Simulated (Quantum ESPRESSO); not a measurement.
# NaCoO2: parallel and opposed starts

Does NaCoO2 prefer parallel or opposed moments, or none?

Program: Quantum ESPRESSO 7.5. Level of theory: LDA; plane waves with GBRV 1.5 LDA potentials, no spin-orbit coupling. Results are calculated unless marked as measured.

**1. The structure**

Symmetry: R-3m, No. 166, trigonal system. Conventional cell: a = 2.881 Å, b = 2.881 Å, c = 15.440 Å, α = 90.00°, β = 90.00°, γ = 120.00°. Na has 6 O at 2.30 Å nearest. Nearest to Co lie 6 O at 1.93 Å. O has 3 Co at 1.93 Å and 3 Na at 2.30 Å nearest. Farther neighbours and most contacts between anions are not listed.

Coordinates:

```cif
data_structure
_symmetry_space_group_name_H-M 'P 1'
_symmetry_Int_Tables_number 1
_cell_length_a 5.4088
_cell_length_b 5.4088
_cell_length_c 5.4088
_cell_angle_alpha 30.895
_cell_angle_beta 30.895
_cell_angle_gamma 30.895
_cell_volume 37.00
loop_
_atom_site_label
_atom_site_type_symbol
_atom_site_fract_x
_atom_site_fract_y
_atom_site_fract_z
_atom_site_occupancy
Na1 Na 0.00000 0.00000 0.00000 1
Co2 Co 0.50000 0.50000 0.50000 1
O3 O 0.23059 0.23059 0.23059 1
O4 O 0.76941 0.76941 0.76941 1
```

The cell comes from Materials Project 2023-11-01, a database of computed structures, and need not be the stable phase.

**2. Run 1 (ferro +)**

The signs are those of the starting moments on the seeded atoms, the atoms that are given a moment.

File pw.in:

```
&CONTROL
  calculation = 'scf'
  prefix = 'pwscf'
  outdir = './tmp'
  pseudo_dir = './pseudo'
  disk_io = 'nowf'
/
&SYSTEM
  ibrav = 0
  celldm(1) = 8
  nat = 4
  ntyp = 3
  ecutwfc = 40
  ecutrho = 280
  nbnd = 29
  occupations = 'smearing'
  smearing = 'fd'
  degauss = 0.00367493
  nspin = 2
  starting_magnetization(1) = 0
  starting_magnetization(2) = 0.1765
  starting_magnetization(3) = 0
/
&ELECTRONS
  conv_thr = 8d-09
  electron_maxstep = 150
  mixing_beta = 0.3
/
ATOMIC_SPECIES
Na     22.9898 na_lda_v1.5.uspp.F.UPF
Co     58.9332 co_lda_v1.2.uspp.F.UPF
O      15.9990 o_lda_v1.2.uspp.F.UPF
CELL_PARAMETERS alat
   0.3403124115411    0.1964794623999    1.2157210845346
  -0.3403124115411    0.1964794623999    1.2157210845346
   0.0000000000000   -0.3929589248234    1.2157210845346
ATOMIC_POSITIONS crystal
Na      0.0000000000    0.0000000000    0.0000000000
Co      0.5000000000    0.5000000000    0.5000000000
O       0.2305929400    0.2305929400    0.2305929400
O       0.7694070600    0.7694070600    0.7694070600
K_POINTS automatic
8 8 8 0 0 0
```

Run with:

```
> OMP_NUM_THREADS=1 mpirun -n 4 pw.x -nk 4 -in pw.in > pw.out
```

Log:

```text
Program PWSCF v.7.5 starts

     Message from routine setup:
     using ibrav=0 with symmetry is DISCOURAGED, use correct ibrav instead

     K-points division:     npool     =       4
     Subspace diagonalization in iterative solution of the eigenvalue problem:

     G-vector sticks info
     --------------------
     sticks:   dense  smooth     PW     G-vecs:    dense   smooth      PW
     Sum        1195     677    245                19785     8493    1805

     Using Slab Decomposition

     bravais-lattice index     =            0
     lattice parameter (alat)  =       8.0000  a.u.
     unit-cell volume          =     249.7182 (a.u.)^3
     number of atoms/cell      =            4
     number of atomic types    =            3
     number of electrons       =        38.00
     number of Kohn-Sham states=           29
     kinetic-energy cutoff     =      40.0000  Ry
     charge density cutoff     =     280.0000  Ry
     scf convergence threshold =      8.0E-09
     mixing beta               =       0.3000
     number of iterations used =            8  plain     mixing
     Exchange-correlation= SLA  PZ   NOGX NOGC
                           (   1   1   0   0   0   0   0)

     celldm(1)=   8.000000  celldm(2)=   0.000000  celldm(3)=   0.000000
     celldm(4)=   0.000000  celldm(5)=   0.000000  celldm(6)=   0.000000

     crystal axes: (cart. coord. in units of alat)
               a(1) = (   0.340312   0.196479   1.215721 )
               a(2) = (  -0.340312   0.196479   1.215721 )
               a(3) = (   0.000000  -0.392959   1.215721 )

     reciprocal axes: (cart. coord. in units 2 pi/alat)
               b(1) = (  1.469238  0.848265  0.274186 )
               b(2) = ( -1.469238  0.848265  0.274186 )
               b(3) = (  0.000000 -1.696530  0.274186 )

     PseudoPot. # 1 for Na read from file:
     na_lda_v1.5.uspp.F.UPF
     Pseudo is Ultrasoft, Zval =  9.0
     Generated by new atomic code, or converted to UPF format
     Using radial grid of  819 points,  5 beta functions with:
                l(1) =   0
                l(2) =   0
                l(3) =   1
                l(4) =   1
                l(5) =   2
     Q(r) pseudized with  8 coefficients,  rinner =    1.250   1.250   1.250
                                                       1.250   1.250

     PseudoPot. # 2 for Co read from file:
     co_lda_v1.2.uspp.F.UPF
     Pseudo is Ultrasoft + core correction, Zval = 17.0
     Generated by new atomic code, or converted to UPF format
     Using radial grid of  863 points,  6 beta functions with:
                l(1) =   0
                l(2) =   0
                l(3) =   1
                l(4) =   1
                l(5) =   2
                l(6) =   2
     Q(r) pseudized with  8 coefficients,  rinner =    1.200   1.200   1.200
                                                       1.200   1.200

     PseudoPot. # 3 for O  read from file:
     o_lda_v1.2.uspp.F.UPF
     Pseudo is Ultrasoft + core correction, Zval =  6.0
     Generated by new atomic code, or converted to UPF format
     Using radial grid of  737 points,  5 beta functions with:
                l(1) =   0
                l(2) =   0
                l(3) =   1
                l(4) =   1
                l(5) =   2
     Q(r) pseudized with  8 coefficients,  rinner =    0.900   0.900   0.900
                                                       0.900   0.900

     atomic species   valence    mass     pseudopotential
     Na                9.00    22.98980     Na( 1.00)
     Co               17.00    58.93320     Co( 1.00)
     O                 6.00    15.99900     O ( 1.00)

     Starting magnetic structure
     atomic species   magnetization
     Na              0.000
     Co              0.176
     O               0.000

     12 Sym. Ops., with inversion, found

   Cartesian axes

     site n.     atom                  positions (alat units)
         1        Na     tau(   1) = (   0.0000000   0.0000000   0.0000000  )
         2        Co     tau(   2) = (   0.0000000  -0.0000000   1.8235816  )
         3        O      tau(   3) = (   0.0000000  -0.0000000   0.8410101  )
         4        O      tau(   4) = (  -0.0000000  -0.0000000   2.8061532  )

     number of k points=    65  Fermi-Dirac smearing, width (Ry)=  0.0037
                       cart. coord. in units 2pi/alat
        k(    1) = (   0.0000000   0.0000000   0.0000000), wk =   0.0019531
        k(    2) = (   0.0000000  -0.2120663   0.0342732), wk =   0.0117188
        k(    3) = (   0.0000000  -0.4241325   0.0685464), wk =   0.0117188
        k(    4) = (   0.0000000  -0.6361988   0.1028196), wk =   0.0117188
        k(    5) = (   0.0000000   0.8482651  -0.1370928), wk =   0.0058594
        [... 60 further k-points ...]

     Dense  grid:    19785 G-vectors     FFT dimensions: (  60,  60,  60)

     Smooth grid:     8493 G-vectors     FFT dimensions: (  45,  45,  45)

     Check: negative core charge=   -0.000025
     Generating pointlists ...
     new r_m :   0.2240 (alat units)  1.7918 (a.u.) for type    1
     new r_m :   0.1885 (alat units)  1.5078 (a.u.) for type    2
     new r_m :   0.1885 (alat units)  1.5078 (a.u.) for type    3

     Initial potential from superposition of free atoms

     starting charge      36.9945, renormalised to      38.0000
     Starting wfcs are   26 randomized atomic wfcs +    3 random wfcs

     Self-consistent Calculation

     iteration #  1     ecut=    40.00 Ry     beta= 0.30
     Davidson diagonalization with overlap
     ethr =  1.00E-02,  avg # of iterations =  5.0

     total energy              =    -457.23666144 Ry
     estimated scf accuracy    <       3.42852757 Ry

     total magnetization       =     3.51 Bohr mag/cell
     absolute magnetization    =     3.51 Bohr mag/cell

     iteration #  2     ecut=    40.00 Ry     beta= 0.30
     Davidson diagonalization with overlap
     ethr =  9.02E-03,  avg # of iterations =  2.0

     total energy              =    -457.59416166 Ry
     estimated scf accuracy    <       3.90157045 Ry

     total magnetization       =     0.11 Bohr mag/cell
     absolute magnetization    =     0.97 Bohr mag/cell

     iteration #  3     ecut=    40.00 Ry     beta= 0.30
     Davidson diagonalization with overlap
     ethr =  9.02E-03,  avg # of iterations =  1.0

     total energy              =    -458.03519832 Ry
     estimated scf accuracy    <       0.33275154 Ry

     total magnetization       =     2.74 Bohr mag/cell
     absolute magnetization    =     2.74 Bohr mag/cell

     [... further iterations left out ...]

     iteration # 14     ecut=    40.00 Ry     beta= 0.30
     Davidson diagonalization with overlap
     ethr =  8.56E-08,  avg # of iterations =  1.7

     total energy              =    -458.17227252 Ry
     estimated scf accuracy    <       0.00000066 Ry

     total magnetization       =     0.00 Bohr mag/cell
     absolute magnetization    =     0.00 Bohr mag/cell

     iteration # 15     ecut=    40.00 Ry     beta= 0.30
     Davidson diagonalization with overlap
     ethr =  1.75E-09,  avg # of iterations =  2.0

     total energy              =    -458.17227272 Ry
     estimated scf accuracy    <       0.00000014 Ry

     total magnetization       =     0.00 Bohr mag/cell
     absolute magnetization    =     0.00 Bohr mag/cell

     iteration # 16     ecut=    40.00 Ry     beta= 0.30
     Davidson diagonalization with overlap
     ethr =  3.77E-10,  avg # of iterations =  2.0

     total energy              =    -458.17227275 Ry
     estimated scf accuracy    <       0.00000002 Ry

     total magnetization       =     0.00 Bohr mag/cell
     absolute magnetization    =     0.00 Bohr mag/cell

     iteration # 17     ecut=    40.00 Ry     beta= 0.30
     Davidson diagonalization with overlap
     ethr =  6.23E-11,  avg # of iterations =  2.0

     Magnetic moment per site  (integrated on atomic sphere of radius R)
     atom   1 (R=0.224)  charge=  7.9861  magn=  0.0000
     atom   2 (R=0.188)  charge= 14.1902  magn= -0.0000
     atom   3 (R=0.188)  charge=  5.3036  magn= -0.0000
     atom   4 (R=0.188)  charge=  5.3036  magn= -0.0000

     End of self-consistent calculation

     Number of k-points >= 100: set verbosity='high' to print the bands.

     the Fermi energy is    10.9982 ev

!    total energy              =    -458.17227276 Ry
     estimated scf accuracy    <          2.7E-09 Ry
     smearing contrib. (-TS)   =      -0.00000077 Ry
     internal energy E=F+TS    =    -458.17227199 Ry

     The total energy is F=E-TS. E is the sum of the following terms:
     one-electron contribution =    -292.37109099 Ry
     hartree contribution      =     165.78322846 Ry
     xc contribution           =     -60.65931354 Ry
     ewald contribution        =    -270.92509592 Ry

     total magnetization       =    -0.00 Bohr mag/cell
     absolute magnetization    =     0.00 Bohr mag/cell

     convergence has been achieved in  17 iterations

=------------------------------------------------------------------------------=
   JOB DONE.
=------------------------------------------------------------------------------=
```

The job ended after 85 s (4 MPI ranks of Arm Neoverse V1, shared host; peak memory 0.41 GiB; 5.7 min of CPU time).

The spin moment in the atom's sphere vanishes on all atoms.

Numbers from this step:

| Item | Value |
| --- | --- |
| smearing term TS | 1.05e-5 eV |
| magnetization | 0 μB |
| absolute magnetization | 0 μB |
| final state | non-magnetic |

Valence density in the ac plane of the conventional cell at fractional y = 0.000, with atoms of Na and Co and O within 0.2 Å of it. It is the smooth field of the valence electrons, not physical close to the nuclei.

Ten steps, logarithmic in the rise over the least value, from '0' (0 e/Å³) to '9' (30 e/Å³), each cell a mean:
```
76420000001257
00000111110000
00001122211000
00111222211110
44321122112234
66532100012456
33211000001223
00000000000000
00000000000000
00000111110000
33211122211123
99742111112579
88632111112468
11111122111111
00000011100000
00000001000000
10000000000000
54321000001234
66532111112456
33221122211223
00011222211100
00001122211000
11100011000011
98531000001368
```
Columns run along a (2.9 Å), rows up along c (15.4 Å), edges of the conventional cell, whose origin can differ from the input's. Atoms in or near the plane, at fractional coordinates: Na at (0.00, 0.00), Co at (0.00, 0.50), O at (0.00, 0.23), O at (0.00, 0.77).

(Part 1 of 2 ends here.)

[Logs and program files are shortened in this print: banners, set-up blocks, solver, clock and traceback lines can be left out without a mark of their own.]

[Logs are printed without paths, hosts, clocks, repeated set-up lines and the standing remarks that a program may print on its own settings, such as how far it seeks lower states.]

[Hosts, paths, dates, database ids (printed as entryN), source tags and the programs' standing remarks are cut or masked in the printed files.]

[Where a cell is said to come from a database of computed structures, the database is the Materials Project.]
